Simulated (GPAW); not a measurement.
Planning a run of GPAW 26.7.0 on Selenium (P3_121, 3 atoms a cell). The input:

```python
import json
import numpy as np
from gpaw.mpi import world
from gpaw import GPAW

calc = GPAW('gs.gpw').fixed_density(kpts={'size': (6, 6, 6), 'gamma': True},
    nbands=105,
    convergence={'bands': 90},
    txt='nscf.txt')
calc.write('full.gpw', mode='all')
res = {}
kpts = calc.get_ibz_k_points()
res['kpts'] = kpts
res['eigenvalues'] = [calc.get_eigenvalues(kpt=k) for k in range(len(kpts))]
res['n_electrons'] = calc.get_number_of_electrons()

if world.rank == 0:
    with open('result.json', 'w') as f:
        json.dump(res, f, default=lambda x: x.tolist())
```

```sh
mpirun -n 4 gpaw python run.py
```

The stored states that it reads are on a 6×6×6 mesh. It takes space group P3_121 (No. 152, trigonal). Conventional cell: a = 4.366 Å, b = 4.366 Å, c = 4.954 Å, α = 90.00°, β = 90.00°, γ = 120.00°. Se has 2 Se at 2.37 Å nearest.

**Question.** How long will it take on 4 MPI ranks of AMD EPYC 9R14 (Zen 4), shared host, and how much memory?

It took 43 s; on shared hardware allow 21 s to 86 s. Peak host memory was 0.92 GiB.

[Paths, hosts, dates, memory and timing lines, banners, echoed tables and standing remarks are left out of the program output.]

[Logs are printed without paths, hosts, clocks, repeated set-up lines and the standing remarks that a program may print on its own settings, such as how far it seeks lower states.]

[Runs of the session that timed out or met a known fault of the program may be left out.]

[Hosts, paths, dates, database ids (printed as entryN), source tags and the programs' standing remarks are cut or masked in the printed files.]
